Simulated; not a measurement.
**Collinear magnetic orders of FeNi**

Does FeNi prefer parallel or opposed moments?

Program: an electronic-structure code. Level of theory: PBEsol; plane-wave spin-polarised DFT, collinear, default PAW files, self-consistent single point. Results are calculated unless marked as measured.

## Step 1: The starting structure

The structure is trigonal, space group R-3m (No. 166). Conventional cell: a = 2.516 Å, b = 2.516 Å, c = 12.395 Å, α = 90.00°, β = 90.00°, γ = 120.00°. Nearest to Fe lie 6 Fe at 2.52 Å and 6 Ni at 2.53 Å. Nearest to Ni lie 6 Ni at 2.52 Å and 6 Fe at 2.53 Å. Farther neighbours are not listed.

## Step 2: Start 1: ferro ++

The first start has every moment pointing the same way.

input.yaml reads:

```yaml
crystal:
  lattice:
    - [1.2579322376, 0.726267516, 4.1316480627]
    - [-1.2579322376, 0.726267516, 4.1316480627]
    - [0.0, -1.452535032, 4.1316480627]
  atoms:
    - { symbol: Fe, position: [0.0, 0.0, 0.0], spin: 2.8 }
    - { symbol: Ni, position: [0.5, 0.5, 0.5], spin: 1.0 }
magnetization:
  spin_polarized: true
kpoints:
  mp_grid: { grid: [16, 16, 16] }
hamiltonian:
  xc: pbesol
scf:
  occupations: { method: fermi_dirac, width: 0.1 }
  lower_state_search: "off"
checkpoint:
  write: ground.run
  compress: false
  write_wavefunctions: false
  write_every: 100000
```

Run with:

```console
> dft run input.yaml --threads 2 --pin off --max-ram 5120MiB --backend cpu --events-out ev --progress --plain --runs-dir out
```

Numbers of over 12 decimals in the logs are rounded to 6 here.

Output:

```text
basis.fft_grid_basis auto: the FFT boxes are laid along the combinations [[1, 0, -1], [0, 1, -1], [0, 0, 1]] of the cell's own vectors, 2.516, 2.516 and 4.380 Å long. The dense box has 18×18×30 points. Along the cell's own vectors, as sized, it would have 30×30×30, 2.78 times as many. Of the 12 symmetry operations that the crystal satisfies within crystal.symmetry.tolerance (time reversal apart; of a slab, those that [...]
Engine: dft, aarch64-unknown-linux-gnu
Pseudopotentials: kind: paw
Pseudopotential: Fe, paw, valence charge 16, recommended cutoff 420 eV (normal), Fe.paw
Pseudopotential: Ni, paw, valence charge 18, recommended cutoff 420 eV (normal), Ni.paw
Functional definition: PBEsol
  exchange = pbesol_x
  correlation = pbesol_c
Crystal: 2 atoms, lattice volume = 22.648 Å³
Basis set: ecut = 420 eV, 457 PW (Γ), FFT grids on a1−a3, a2−a3, a3
Bands: 23, of which v1, the nominal top of the filled ones, is band 17 counted from 1 (16 counted from 0)
Symmetry: 12 space group operations
Space group: R-3m (ITA 166), of the structure as read, at distance tolerance 2.8e-5 Å
Magnetic group: BNS 166.97 (UNI 1327), of the structure as read, at distance tolerance 2.8e-5 Å
k-points: 417 of 4096
Non-local potential: Fe, projectors of the file, l = 0: 3, l = 1: 2, l = 2: 3, l = 3: 1
Non-local potential: Ni, projectors of the file, l = 0: 3, l = 1: 2, l = 2: 3, l = 3: 1
PAW form: soft (Blöchl's): semilocal exchange-correlation on the pseudo side does not see the compensation charge
PAW frozen core: Fe, regenerated for the run's functional, and the local potential with it (the file was generated under x = pbe(κ = 0.804, μ = 0.219515), c = pbe(β = 0.066725))
PAW frozen core: Ni, regenerated for the run's functional, and the local potential with it (the file was generated under x = pbe(κ = 0.804, μ = 0.219515), c = pbe(β = 0.066725))
PAW one-centre angular grid: Fe, 590 points (default); XC on 64 Gauss nodes
PAW one-centre angular grid: Ni, 590 points (default); XC on 64 Gauss nodes
Initial density: superposition of atomic densities (chi_scale 0.1, normalization cell)
Starting moments: Σ|m| = 3.8 μB on 2 of 2 sites
Initial wavefunctions: pseudopotential atomic-orbital guess
Functional: x = pbesol(κ = 0.804, μ = 0.123457), c = pbesol(β = 0.046)
SCF iter   1: F=—  HF=-10253.734556 eV  |F-HF|=—  |Δ(HF+E_count)|=         —  Δρ=5.76e-2 (↑4.69e-2 ↓5.76e-2)  dr2=1.49e0  dr2_m=1.61e-1  M=3.153 μB ∫|m|=3.218 μB  β_m=0.30  ethr=3.10e-3  ⟨swp⟩=4.6  Hψ=69564  notcnv=0
preconditioner: auto → none  [metal: Δε(μ)=0.005 eV  Ē_g=9.326 eV  σ=0.100 eV  W_gap=0.01  n_scr=2 (ndim 8)  ℏωp=33.1 eV  f_vac=0.000  D(μ)=1.98/eV (n_scr^D=28)  sad-step TF]
SCF iter   2: F=—  HF=-10253.816919 eV  |F-HF|=—  |Δ(HF+E_count)|=   8.24e-2  Δρ=6.38e-2 (↑2.87e-2 ↓6.38e-2)  dr2=1.81e0  dr2_m=9.00e-2  M=3.244 μB ∫|m|=3.339 μB  β_m=0.30  ethr=3.10e-3  ⟨swp⟩=2.1  Hψ=30011  notcnv=0  defer=124
SCF iter   3: F=—  HF=-10253.842258 eV  |F-HF|=—  |Δ(HF+E_count)|=   2.53e-2  Δρ=7.54e-2 (↑2.63e-2 ↓7.54e-2)  dr2=2.04e0  dr2_m=1.69e-1  M=3.114 μB ∫|m|=3.229 μB  β_m=0.30  ethr=3.10e-3  ⟨swp⟩=2.4  Hψ=27312  notcnv=0  defer=124
SCF iter   4: F=—  HF=-10253.779831 eV  |F-HF|=—  |Δ(HF+E_count)|=   6.24e-2  Δρ=2.33e-2 (↑9.74e-3 ↓2.33e-2)  dr2=2.07e-1  dr2_m=1.91e-2  M=3.166 μB ∫|m|=3.298 μB  β_m=0.30  ethr=3.10e-3  ⟨swp⟩=2.0  Hψ=29571  notcnv=0  defer=129
SCF iter   5: F=—  HF=-10253.775608 eV  |F-HF|=—  |Δ(HF+E_count)|=   4.22e-3  Δρ=6.33e-3 (↑5.59e-3 ↓6.33e-3)  dr2=1.50e-3  dr2_m=6.66e-3  M=3.182 μB ∫|m|=3.331 μB  β_m=0.30  ethr=6.10e-4  ⟨swp⟩=2.0  Hψ=22983  notcnv=0  defer=129
SCF iter   6: F=—  HF=-10253.783338 eV  |F-HF|=—  |Δ(HF+E_count)|=   7.73e-3  Δρ=5.06e-3 (↑4.83e-3 ↓5.06e-3)  dr2=2.38e-3  dr2_m=4.47e-3  M=3.181 μB ∫|m|=3.341 μB  β_m=0.30  ethr=4.40e-6  ⟨swp⟩=2.0  Hψ=30361  notcnv=0  defer=129
SCF iter   7: F=—  HF=-10253.788065 eV  |F-HF|=—  |Δ(HF+E_count)|=   4.73e-3  Δρ=4.61e-3 (↑4.01e-3 ↓4.61e-3)  dr2=3.39e-3  dr2_m=3.13e-3  M=3.180 μB ∫|m|=3.352 μB  β_m=0.30  ethr=4.40e-6  ⟨swp⟩=2.4  Hψ=27911  notcnv=0  defer=129
SCF iter   8: F=—  HF=-10253.790497 eV  |F-HF|=—  |Δ(HF+E_count)|=   2.43e-3  Δρ=3.13e-3 (↑3.06e-3 ↓3.13e-3)  dr2=4.63e-4  dr2_m=1.89e-3  M=3.179 μB ∫|m|=3.358 μB  β_m=0.30  ethr=4.40e-6  ⟨swp⟩=1.1  Hψ=19889  notcnv=0  defer=129
SCF iter   9: F=—  HF=-10253.791819 eV  |F-HF|=—  |Δ(HF+E_count)|=   1.32e-3  Δρ=2.48e-3 (↑2.46e-3 ↓2.48e-3)  dr2=9.37e-5  dr2_m=1.25e-3  M=3.179 μB ∫|m|=3.365 μB  β_m=0.30  ethr=1.36e-6  ⟨swp⟩=1.4  Hψ=20500  notcnv=0  defer=129
SCF iter  10: F=—  HF=-10253.792579 eV  |F-HF|=—  |Δ(HF+E_count)|=   7.61e-4  Δρ=2.00e-3 (↑1.98e-3 ↓2.00e-3)  dr2=1.12e-5  dr2_m=8.21e-4  M=3.179 μB ∫|m|=3.369 μB  β_m=0.30  ethr=2.76e-7  ⟨swp⟩=2.0  Hψ=25387  notcnv=0  defer=129
[...]
spin-set hold released at iteration 12 (site moments contracting): the magnetisation degrees of freedom join the quasi-Newton model from the next iteration; the mixer history was flushed
SCF iter  13: F=—  HF=-10253.793468 eV  |F-HF|=—  |Δ(HF+E_count)|=   1.63e-4  Δρ=1.26e-3 (↑1.19e-3 ↓1.26e-3)  dr2=3.67e-5  dr2_m=3.03e-4  M=3.181 μB ∫|m|=3.381 μB  β_m=0.65  ethr=4.56e-9  ⟨swp⟩=2.0  Hψ=33289  notcnv=0  defer=129
SCF iter  14: F=—  HF=-10253.794664 eV  |F-HF|=—  |Δ(HF+E_count)|=   1.20e-3  Δρ=7.05e-3 (↑2.77e-3 ↓7.05e-3)  dr2=2.28e-2  dr2_m=9.87e-4  M=3.176 μB ∫|m|=3.380 μB  β_m=0.09  ethr=4.56e-9  ⟨swp⟩=3.1  Hψ=47028  notcnv=0  defer=129  recentre
SCF iter  15: F=—  HF=-10253.793581 eV  |F-HF|=—  |Δ(HF+E_count)|=   1.08e-3  Δρ=9.49e-4 (↑9.25e-4 ↓9.49e-4)  dr2=4.62e-7  dr2_m=1.82e-4  M=3.182 μB ∫|m|=3.384 μB  β_m=0.26  ethr=4.56e-9  ⟨swp⟩=3.2  Hψ=46319  notcnv=0  defer=129
SCF iter  16: F=—  HF=-10253.793713 eV  |F-HF|=—  |Δ(HF+E_count)|=   1.32e-4  Δρ=3.08e-4 (↑3.08e-4 ↓2.43e-4)  dr2=8.13e-7  dr2_m=1.57e-5  M=3.184 μB ∫|m|=3.392 μB  β_m=0.29  ethr=1.36e-9  ⟨swp⟩=3.0  Hψ=41435  notcnv=0  defer=129
SCF iter  17: F=—  HF=-10253.793721 eV  |F-HF|=—  |Δ(HF+E_count)|=   8.54e-6  Δρ=3.33e-5 (↑2.29e-5 ↓3.33e-5)  dr2=1.83e-7  dr2_m=1.01e-7  M=3.185 μB ∫|m|=3.395 μB  β_m=0.28  ethr=1.36e-9  ⟨swp⟩=2.2  Hψ=34596  notcnv=0  defer=129
iter 18 did not close the SCF: its close was put off for a magnetic moment that had not settled (scf_convergence_deferred on its scf_iter line)
SCF iter  18: F=-10253.793721 eV  HF=-10253.793721 eV  |F-HF|=4.42e-8  |Δ(HF+E_count)|=   3.64e-8  Δρ=2.27e-5 (↑1.26e-5 ↓2.27e-5)  dr2=1.79e-8  dr2_m=5.69e-8  M=3.185 μB ∫|m|=3.395 μB  β_m=0.57  ethr=2.94e-10  ⟨swp⟩=2.3  Hψ=37318  notcnv=0
SCF iter  19: F=—  HF=-10253.793721 eV  |F-HF|=—  |Δ(HF+E_count)|=   7.12e-8  Δρ=2.39e-5 (↑5.21e-6 ↓2.39e-5)  dr2=1.67e-7  dr2_m=2.81e-8  M=3.185 μB ∫|m|=3.395 μB  β_m=0.78  ethr=5.26e-11  ⟨swp⟩=2.0  Hψ=29133  notcnv=0  defer=129
SCF iter  20: F=—  HF=-10253.793721 eV  |F-HF|=—  |Δ(HF+E_count)|=   3.57e-9  Δρ=2.19e-5 (↑5.23e-6 ↓2.19e-5)  dr2=1.65e-7  dr2_m=1.50e-8  M=3.185 μB ∫|m|=3.395 μB  β_m=0.89  ethr=5.26e-11  ⟨swp⟩=1.5  Hψ=21728  notcnv=0  defer=129
SCF iter  21: F=-10253.793721 eV  HF=-10253.793721 eV  |F-HF|=3.70e-9  |Δ(HF+E_count)|=   6.88e-9  Δρ=3.43e-6 (↑5.98e-7 ↓3.43e-6)  dr2=3.98e-9  dr2_m=4.47e-10  M=3.185 μB ∫|m|=3.395 μB  ethr=5.26e-11  ⟨swp⟩=1.0  Hψ=44302  notcnv=0
SCF 1 converged in 21 iterations: F = -10253.793721 eV  dr2 = 3.98e-9
  greatest PAW one-centre occupation: 1.002 electrons in one spin orbital (limit 2), on the Fe atom at site 0 (counted from 0), in its partial waves of l = 1
SCF converged after 21 iterations
Magnetization: 3.1853 μB (18.5927 up, 15.4073 down)
Absolute magnetization: 3.3960 μB (∫|ρ↑−ρ↓|, with the PAW one-centre terms)
Spin contamination: 0.0587 ħ² per cell (⟨S²⟩ above its minimum at these occupations)
Per-site moments (μB) at R_I (Å): [(2.519250, 1.037794), (0.726882, 1.037794)]
Free energy (F): -10253.793721 eV
Harris-Foulkes:  -10253.793721 eV  (|F-HF|=3.70e-9)
Internal energy: -10253.729933 eV  (E = F + TS)
E sigma→0 (E₀):  -10253.761827 eV
Entropy (-TS):   -0.063789 eV (-31.894 meV/atom)
Fermi energy:    17.925407 eV
--- Per-component energies (eV) ---
  E_band       = -510.259058
  E_kinetic    = 631.680551
  E_local      = -5586.453436  (includes V_loc(G=0)·N_el)
  E_nonlocal   = 856.912589
  E_hartree    = 2334.149921
  E_xc         = -201.086391
  E_vxc        = -260.079253  (∫ρ·V_xc dr)
  E_paw        = -2929.857728  (= ΣΔE_a)
  E_vpaw       = -820.618845  (= ΣTr[D̂ρ^β])
  E_aug_tail   = 0.001102  (compensation charges beyond the density's cutoff)
  E_ewald      = -5359.453033
  E_core_change = 0.376491  (= ΣΔE_core)
  E_smearing   = -0.063789  (= −TS)
  E_closure    = -0.000000  (closes the sum)
  Σ components = -10253.793721   (vs F -10253.793721, Δ=0.00e0)
```

Run time: 20 s. Hardware: 2 threads of Arm Neoverse V2, shared host; peak memory 0.55 GiB; 39 s of CPU time.

Site moment by atom:

```csv
atom,site moment (μB)
Fe1,2.52
Ni2,0.73
```

The run ends ferromagnetic, with moments up to 2.52 μB.

## Step 3: Start 2: antiferro q=(0,1/2,1/2) +−−+

Wavevectors q are in fractions of the reciprocal vectors of the first cell as typed.

Now an order with opposed moments, at the same cutoff and smearing.

The cell is doubled to 4 atoms to hold this order.

input.yaml, the sections that differ from step 2:

```yaml
crystal:
  lattice:
    - [1.2579322376, 0.726267516, 4.1316480627]
    - [-2.5158644752, 1.452535032, 8.2632961254]
    - [-1.2579322376, -0.726267516, 8.2632961254]
  atoms:
    - { symbol: Fe, position: [0.0, 0.0, 0.0], spin: 2.8 }
    - { symbol: Fe, position: [0.0, 0.5, 0.0], spin: -2.8 }
    - { symbol: Ni, position: [0.5, 0.0, 0.5], spin: -1.0 }
    - { symbol: Ni, position: [0.5, 0.5, 0.5], spin: 1.0 }
kpoints:
  mp_grid: { grid: [16, 8, 16] }
# magnetization, hamiltonian, scf, checkpoint: as in step 2
```

Output:

```text
[...]
Crystal: 4 atoms, lattice volume = 45.296 Å³
Basis set: ecut = 420 eV, 907 PW (Γ), FFT grids on a1, a2−a3, −2a1+a3
Bands: 46, of which v1, the nominal top of the filled ones, is band 34 counted from 1 (33 counted from 0)
Symmetry: 4 space group operations
[...]
k-points: 586 of 2048
[...]
Starting moments: Σ|m| = 7.6 μB on 4 of 4 sites
Starting magnetic order: antiferromagnet; a translation exchanges its spin sublattices: spin-degenerate at every k-point
[...]
SCF iter   1: F=—  HF=-20507.431725 eV  |F-HF|=—  |Δ(HF+E_count)|=         —  Δρ=8.94e-2 (↑8.94e-2 ↓8.94e-2)  dr2=8.63e0  dr2_m=1.20e0  M=0.000 μB ∫|m|=5.907 μB  β_m=0.30  ethr=3.10e-3  ⟨swp⟩=4.9  Hψ=85740  notcnv=0  defer=840
[...]
spin=Collinear: Kerker preconditioning applied to the charge; magnetization (m = ρ↑ − ρ↓) channel mixes plain (no charge-response kernel on spin).
SCF iter   2: F=—  HF=-20507.976065 eV  |F-HF|=—  |Δ(HF+E_count)|=   5.44e-1  Δρ=1.30e-1 (↑1.30e-1 ↓1.30e-1)  dr2=2.60e1  dr2_m=9.54e-1  M=0.000 μB ∫|m|=5.439 μB  β_m=0.30  ethr=3.10e-3  ⟨swp⟩=2.9  Hψ=48716  notcnv=0  defer=1410
[...]
SCF iter  20: F=-20507.225884 eV  HF=-20507.225884 eV  |F-HF|=2.67e-8  |Δ(HF+E_count)|=   9.48e-9  Δρ=4.20e-6 (↑4.20e-6 ↓4.20e-6)  dr2=2.88e-8  dr2_m=1.70e-10  M=0.000 μB ∫|m|=4.981 μB  ethr=1.47e-10  ⟨swp⟩=1.2  Hψ=55003  notcnv=0
SCF 1 converged in 20 iterations: F = -20507.225884 eV  dr2 = 2.88e-8
[...]
SCF converged after 20 iterations
Magnetization: 0.0000 μB (34.0000 up, 34.0000 down)
Absolute magnetization: 4.9814 μB (∫|ρ↑−ρ↓|, with the PAW one-centre terms)
[...]
Per-site moments (μB) at R_I (Å): [(2.196316, 1.037794), (-2.196316, 1.037794), (-0.201513, 1.037794), (0.201513, 1.037794)]
Free energy (F): -20507.225884 eV
[...]
Internal energy: -20506.998578 eV  (E = F + TS)
E sigma→0 (E₀):  -20507.112231 eV
Entropy (-TS):   -0.227306 eV (-56.827 meV/atom)
Fermi energy:    17.975487 eV
[...]
```

Run time: 46 s. Hardware: 2 threads; peak memory 1.4 GiB.

Site moment by atom:

```csv
atom,site moment (μB)
Fe1,2.20
Fe2,-2.20
Ni3,-0.20
Ni4,0.20
```

The run ends antiferromagnetic, with moments up to 2.20 μB, 90.4 meV an atom above the first run in free energy.

## Step 4: Run 3 (antiferro q=(1/2,1/2,1/2) +−+−)

The density is converged from the given moments; the state reached depends on that start.

The cell is doubled to 4 atoms to hold this order.

This run holds the same structure in another cell (a 4.380 → 8.759 Å, b 8.759 → 8.390 Å, α 16.7 → 17.2°, β 29.3 → 16.7°, γ 33.4 → 16.7°).

input.yaml, the sections that differ from step 3:

```yaml
crystal:
  lattice:
    - [2.5158644752, 1.452535032, 8.2632961254]
    - [0.0, 1.452535032, 8.2632961254]
    - [1.2579322376, -0.726267516, 8.2632961254]
  atoms:
    - { symbol: Fe, position: [0.0, 0.0, 0.0], spin: 2.8 }
    - { symbol: Fe, position: [0.5, 0.0, 0.0], spin: -2.8 }
    - { symbol: Ni, position: [0.75, 0.5, 0.5], spin: 1.0 }
    - { symbol: Ni, position: [0.25, 0.5, 0.5], spin: -1.0 }
kpoints:
  mp_grid: { grid: [8, 16, 16] }
# magnetization, hamiltonian, scf, checkpoint: as in step 3
```

Output:

```text
[...]
Crystal: 4 atoms, lattice volume = 45.296 Å³
Basis set: ecut = 420 eV, 891 PW (Γ), FFT grids on a1−a3, a2−a3, a3
Bands: 46, of which v1, the nominal top of the filled ones, is band 34 counted from 1 (33 counted from 0)
Symmetry: 6 space group operations
[...]
k-points: 213 of 2048 (time reversal used)
[...]
Absolute magnetization: 5.2704 μB (∫|ρ↑−ρ↓|, with the PAW one-centre terms)
[...]
Per-site moments (μB) at R_I (Å): [(2.475726, 1.037794), (-2.475726, 1.037794), (6.02861925308909e-5, 1.037794), (-6.0286192532582744e-5, 1.037794)]
Free energy (F): -20507.451683 eV
[...]
Internal energy: -20507.269678 eV  (E = F + TS)
E sigma→0 (E₀):  -20507.360681 eV
Entropy (-TS):   -0.182005 eV (-45.501 meV/atom)
Fermi energy:    17.947023 eV
[...]
[key lines of the parts left out:]
SCF converged after 23 iterations
Magnetization: 0.0000 μB (34.0000 up, 34.0000 down)
```

Elapsed: 40 s, on 2 threads; peak memory 0.71 GiB.

Site moment by atom:

```csv
atom,site moment (μB)
Fe1,2.48
Fe2,-2.48
Ni3,0.00
Ni4,0.00
```

The run ends antiferromagnetic, with moments up to 2.48 μB; some typed moments fell under 0.15 μB, 33.9 meV an atom above the first run in free energy.

## Step 5: Start 4: antiferro q=(0,1/2,1/2) +−+−

The density is converged from the given moments; the state reached depends on that start.

The cell is doubled to 4 atoms to hold this order.

input.yaml, the sections that differ from step 4:

```yaml
crystal:
  lattice:
    - [1.2579322376, 0.726267516, 4.1316480627]
    - [-2.5158644752, 1.452535032, 8.2632961254]
    - [-1.2579322376, -0.726267516, 8.2632961254]
  atoms:
    - { symbol: Fe, position: [0.0, 0.0, 0.0], spin: 2.8 }
    - { symbol: Fe, position: [0.0, 0.5, 0.0], spin: -2.8 }
    - { symbol: Ni, position: [0.5, 0.0, 0.5], spin: 1.0 }
    - { symbol: Ni, position: [0.5, 0.5, 0.5], spin: -1.0 }
kpoints:
  mp_grid: { grid: [16, 8, 16] }
# magnetization, hamiltonian, scf, checkpoint: as in step 4
```

Output:

```text
[...]
Crystal: 4 atoms, lattice volume = 45.296 Å³
Basis set: ecut = 420 eV, 907 PW (Γ), FFT grids on a1, a2−a3, −2a1+a3
Bands: 46, of which v1, the nominal top of the filled ones, is band 34 counted from 1 (33 counted from 0)
[... 1 set-up line left out ...]
[...]
k-points: 586 of 2048
[...]
Starting moments: Σ|m| = 7.6 μB on 4 of 4 sites
[...]
Absolute magnetization: 4.9813 μB (∫|ρ↑−ρ↓|, with the PAW one-centre terms)
[...]
Per-site moments (μB) at R_I (Å): [(2.196290, 1.037794), (-2.196290, 1.037794), (-0.201525, 1.037794), (0.201525, 1.037794)]
Free energy (F): -20507.225884 eV
[...]
Internal energy: -20506.998573 eV  (E = F + TS)
E sigma→0 (E₀):  -20507.112229 eV
Entropy (-TS):   -0.227311 eV (-56.828 meV/atom)
Fermi energy:    17.975491 eV
[...]
[key lines of the parts left out:]
SCF converged after 22 iterations
Magnetization: 0.0000 μB (34.0000 up, 34.0000 down)
```

Wall time 48 s (2 threads); peak memory 1.4 GiB; 95 s of CPU time.

The run ends antiferromagnetic, with moments up to 2.20 μB; some typed moments turned over, 90.4 meV an atom above the first run in free energy.

## Step 6: Energies of the orders

Lowest of the starts tried; no proof of the ground state; «order kept» is no where a typed moment turned over or fell under 0.15 μB. Ranking, by row:

```csv
typed order,final state,order kept,energy over the lowest (meV an atom),energy (meV a magnetic atom),largest moment (μB),net moment (μB a cell),atoms
ferro ++,ferromagnetic,yes,0,0,2.519,3.185,2
"antiferro q=(1/2,1/2,1/2) +-+-",antiferromagnetic,no,33.94,33.94,2.476,0,4
"antiferro q=(0,1/2,1/2) +-+-",antiferromagnetic,no,90.39,90.39,2.196,0,4
"antiferro q=(0,1/2,1/2) +--+",antiferromagnetic,yes,90.39,90.39,2.196,0,4
```

## Step 7: What came out

| Item | Value |
| --- | --- |
| lowest state found | ferromagnetic (typed ferro ++) |
| largest site moment in that state | 2.52 μB |
| net moment a cell in that state | 3.19 μB |
| next state | antiferromagnetic, 33.9 meV a magnetic atom higher |

What this shows: Of the runs that finished, the ferromagnetic state from the start «ferro ++» lies lowest, with moments up to 2.52 μB, 34 meV a magnetic atom below the next, an antiferromagnetic state. 2 of 4 starts lost or turned typed moments, so their energies belong to the state reached, not the one typed. These are free energies at a smearing of 0.1 eV.

What this leaves open: Only free energies at a smearing of 0.1 eV are compared; with states at the Fermi level the differences shift at zero width. Only the starts of this study were tried, which is no proof of the ground state: further patterns and wavevectors are not in the ranking. The cell is a computed entry of a database, at its computed volume; whether it is the phase that this substance takes at low temperature was not checked, so the results belong to this structure alone. The program's own search for lower states was off in the run that this rests on.

[Logs and program files are shortened in this print: banners, set-up blocks, solver, clock and traceback lines can be left out without a mark of their own.]

[Logs are printed without paths, hosts, clocks, repeated set-up lines and the standing remarks that a program may print on its own settings, such as how far it seeks lower states.]

[Hosts, paths, dates, database ids (printed as entryN), source tags and the programs' standing remarks are cut or masked in the printed files.]

[Where a cell is said to come from a database of computed structures, the database is the Materials Project.]
